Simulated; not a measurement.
Computed results, one entry a study.

**Optical response of a layer of MnSe (model structure)**

The cell holds 4 atoms: 2 Se and 2 Mn. Cell: a = 4.358 Å, b = 4.358 Å, c = 17.740 Å, α = 90.0°, β = 90.0°, γ = 90.0°. All Zn replaced by Mn in a single layer of ZnSe. Vacuum lies along c.

```yaml
method: DFT, PBE, plane-wave PAW, default files, scalar-relativistic, independent-particle optical response without local fields (and 2 further levels or steps)
program: unnamed code
settings_of_one_run: response mesh 14×14×1, line width 0.1 eV, carrier damping 0.1 eV, cutoff 420 eV, Fermi-Dirac occupations, smearing width 0.05 eV, geometry relaxed, collinear spin, starting moments 0 0 4 4 μB
cost: 3 runs, 2.4 min in all on 4 threads of Intel Xeon 6975P-C (Granite Rapids), shared host (the runs of this entry)
notes: In doubt: warnings of the run leave room for a lower electronic state, so energies may not be the lowest and differences between runs may mislead. The run is spin-polarised, with a total moment of 9.38 μB a cell (absolute 9.38). Values taken over the cell’s volume include its vacuum. The program’s warnings: optics band completion, optics on partly filled bands and other magnetic order. The Fermi-Dirac width of 0.05 eV acts as an electron temperature of 580 K in the carriers’ term. The carriers’ damping of 0.1 eV is typed, not computed; it shapes the response at the lowest energies. The magnetic state comes from one start and need not be the lowest.
gap_on_the_path: 0 eV
strongest_absorbance_peak: 7.07 eV
peak_absorbance: 15.6 %
```

At this level (PBE, independent particles) the MnSe sheet is metallic or nearly so and absorbs 2.2 % of green light at normal incidence. In the base run the highest peak of the absorbance, the carriers’ rise at the lowest energies apart, is 15.6 % of normally incident light, at 7.07 eV (E ∥ x, up to 15 eV).

[Logs are printed without paths, hosts, clocks, repeated set-up lines and the standing remarks that a program may print on its own settings, such as how far it seeks lower states.]

[Hosts, paths, dates, database ids (printed as entryN), source tags and the programs' standing remarks are cut or masked in the printed files.]
